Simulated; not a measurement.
## LaNiO3: exchange against strain, a fit and a prediction

One exchange coupling of LaNiO3 was computed for several values of isotropic strain. Fit a simple law to all rows but one, and predict the row left out.

Main program and level: unnamed code; LDA with U = 6 eV on Ni d; plane-wave spin-polarised DFT, collinear, default PAW files, exchange couplings from one run's states.

## (1) The structure

It takes space group Pm-3m (No. 221, cubic). Conventional cell: a = 3.857 Å, b = 3.857 Å, c = 3.857 Å, α = 90.00°, β = 90.00°, γ = 90.00°. La has 12 O at 2.73 Å nearest. Ni has 6 O at 1.93 Å nearest. O has 2 Ni at 1.93 Å and 4 La at 2.73 Å nearest. Farther neighbours and most contacts between anions are not listed.

As a file:

```cif
data_structure
_symmetry_space_group_name_H-M 'P 1'
_symmetry_Int_Tables_number 1
_cell_length_a 3.8570
_cell_length_b 3.8570
_cell_length_c 3.8570
_cell_angle_alpha 90.000
_cell_angle_beta 90.000
_cell_angle_gamma 90.000
_cell_volume 57.38
loop_
_atom_site_label
_atom_site_type_symbol
_atom_site_fract_x
_atom_site_fract_y
_atom_site_fract_z
_atom_site_occupancy
La1 La 0.50000 0.50000 0.50000 1
Ni2 Ni 0.00000 0.00000 0.00000 1
O3 O 0.50000 0.00000 0.00000 1
O4 O 0.00000 0.50000 0.00000 1
O5 O 0.00000 0.00000 0.50000 1
```

## (2) The reference run

Contents of input.yaml:

```yaml
crystal:
  lattice:
    - [3.856999, 0.0, 0.0]
    - [0.0, 3.856999, 0.0]
    - [0.0, 0.0, 3.856999]
  atoms:
    - { symbol: La, position: [0.5, 0.5, 0.5] }
    - { symbol: Ni, position: [0.0, 0.0, 0.0], spin: 1.2 }
    - { symbol: O, position: [0.5, 0.0, 0.0] }
    - { symbol: O, position: [0.0, 0.5, 0.0] }
    - { symbol: O, position: [0.0, 0.0, 0.5] }
magnetization:
  spin_polarized: true
kpoints:
  mp_grid: { grid: [8, 8, 8] }
  band_path:
    path:
      - [0.0, 0.0, 0.0]
      - [0.0, 0.5, 0.0]
      - [0.5, 0.5, 0.0]
      - [0.0, 0.0, 0.0]
      - [0.5, 0.5, 0.5]
      - [0.0, 0.5, 0.0]
      - [0.5, 0.5, 0.5]
    npoints: 11
hamiltonian:
  xc: lda
  hubbard:
    sites: [{ species: Ni, l: d, u_eff: 6.0, starting_ns: occupation_matrices }]
    projectors: ortho-atomic
scf:
  occupations: { method: fermi_dirac, width: 0.05 }
  lower_state_search: "off"
output:
  write_bands: true
  eigenstates:
    nscf_kmesh: { grid: [8, 8, 8] }
    top_band: c48
    exchange_couplings: { magnetic: [{ species: Ni }] }
checkpoint:
  read: ground.run
```

Launch:

```
> dft run input.yaml --threads 4 --pin off --max-ram 8192MiB --backend cpu --events-out ev --progress --plain --runs-dir out
```

Numbers of over 12 decimals in the logs are rounded to 6 here.

The program printed:

```text
[...]
k-point 1 ↑: bands = [... 20 lower, 10.3560, 10.3560, 11.4420, 11.4848, 11.4848, 15.3784, 15.4515, 16.0400, ... 2 higher]
  k-point 2 ↑: bands = [... 20 lower, 10.4476, 10.4476, 11.3618, 11.3618, 11.3898, 15.6612, 15.8605, 16.0240, ... 2 higher]
  k-point 34 ↓: bands = [... 20 lower, 11.5660, 11.5660, 11.5660, 15.9384, 15.9384, 15.9384, 16.1510, 16.3820, ... 2 higher]
Occupation matrices written to <dir>
[key lines of the parts left out:]
SCF converged after 12 iterations
Magnetization: 1.0000 μB (24.0000 up, 23.0000 down)
Free energy (F): -13516.327467 eV
Fermi energy:    12.218043 eV
```

Run time: 15 s. Hardware: 4 threads of AMD EPYC 9R45, shared host; peak memory 1.3 GiB.

The state is ferromagnetic, the couplings are taken by the formula for constrained moments, and E = −Σ J_ij e_i·e_j over ordered pairs of unit vectors. The series follows the Ni–Ni pairs at 3.86 Å that are the strongest in this run. The other runs scale the cell and the atoms with it by 1 + ε, without relaxing, and converge the same order anew.

## (3) The series

| strain ε (%) | J (meV) | mean-field temperature (K) | largest moment (μB) | cheapest rotation on the mesh | gap |
| --- | --- | --- | --- | --- | --- |
| -4 | 32.76 | 1077 | 1.07 | not negative | none |
| -2 | 31.49 | 1150 | 1.13 | not negative | none |
| 0 | 29.84 | 1172 | 1.19 | not negative | none |
| +2 | ? | ? | ? | ? | ? |
| +4 | 25.62 | 1129 | 1.32 | not negative | none |

The cheapest rotation is the lowest energy of a small turn of the moments; a negative one marks a state that is not the lowest by its couplings. Wanted: J at strain ε = +2 %.

## (4) The fit

J is a net of several terms, and no law is assured; as a first guess try a power of the distance, |J| ∝ d^(−n), a straight line of ln|J| against ln(1 + ε): ln|J| = a + b ln(1 + ε), with n = −b.

| x = ln(1 + ε) | y = ln\|J\| | x − x̄ | y − ȳ | fit |
| --- | --- | --- | --- | --- |
| -0.04082 | 3.489 | -0.0354 | 0.0947 | 3.505 |
| -0.02020 | 3.450 | -0.0148 | 0.0551 | 3.441 |
| 0 | 3.396 | 0.00545 | 0.00132 | 3.378 |
| 0.03922 | 3.243 | 0.0447 | -0.151 | 3.255 |

With x̄ = -0.005451 and ȳ = 3.395, least squares gives b = Σ(x − x̄)(y − ȳ)/Σ(x − x̄)² = -3.122 and a = ȳ − b x̄ = 3.378. At x = 0.01980 the line gives y = 3.316, so J = 27.5 meV.

## (5) Results

| Item | Value |
| --- | --- |
| J predicted by the fit | 27.5 meV |
| J of the withheld run | 27.9 meV |
| mean-field temperature of the withheld run | 1162 K |
| largest moment of the withheld run | 1.25 μB |
| its cheapest rotation and gap | not negative, none |

In words: The fit predicts 27.5 meV, and the withheld run gave 27.9 meV: a miss of 1.1 %. The line holds the rows used within 2 % of J. The mean exponent is n = 3.1; between neighbouring rows it runs from 1.9 to 3.9. In 1 of the 5 runs the program gave no Tyablikov temperature (mean unsettled).

Caveats: Computed site moments are counted inside spheres whose size follows the cell. Atoms were strained with the cell and not relaxed. Temperatures are mean-field values for classical spins, which lie above the model's own transition. Against total energies, these couplings put the other orders at 78 meV («antiferro q=(0,0,1/2) +−», self-consistent 109), 188 meV («antiferro q=(0,1/2,1/2) +−», self-consistent 216) and 351 meV («antiferro q=(1/2,1/2,1/2) +−», self-consistent 362) a magnetic atom above «ferro +» (free energies at a smearing of 0.05 eV; pairs out to 10.9 Å, the last 1 Å of which moves the sums by up to 1.0e-4 meV; q in fractions of the reciprocal vectors of the smallest cell). The cell is a computed entry of a database, at its computed volume; whether it is the phase that this substance takes at low temperature was not checked, so the results belong to this structure alone. The program's own search for lower states was off in the run that this rests on. This state has no gap, for one spin at least. Whether the real crystal is a metal was not checked: correlation or a distortion that this level or cell lacks can open a gap in such compounds, and a U can create order in a metal.

[Logs and program files are shortened in this print: banners, set-up blocks, solver, clock and traceback lines can be left out without a mark of their own.]

[Logs are printed without paths, hosts, clocks, repeated set-up lines and the standing remarks that a program may print on its own settings, such as how far it seeks lower states.]

[Hosts, paths, dates, database ids (printed as entryN), source tags and the programs' standing remarks are cut or masked in the printed files.]

[Where a cell is said to come from a database of computed structures, the database is the Materials Project.]
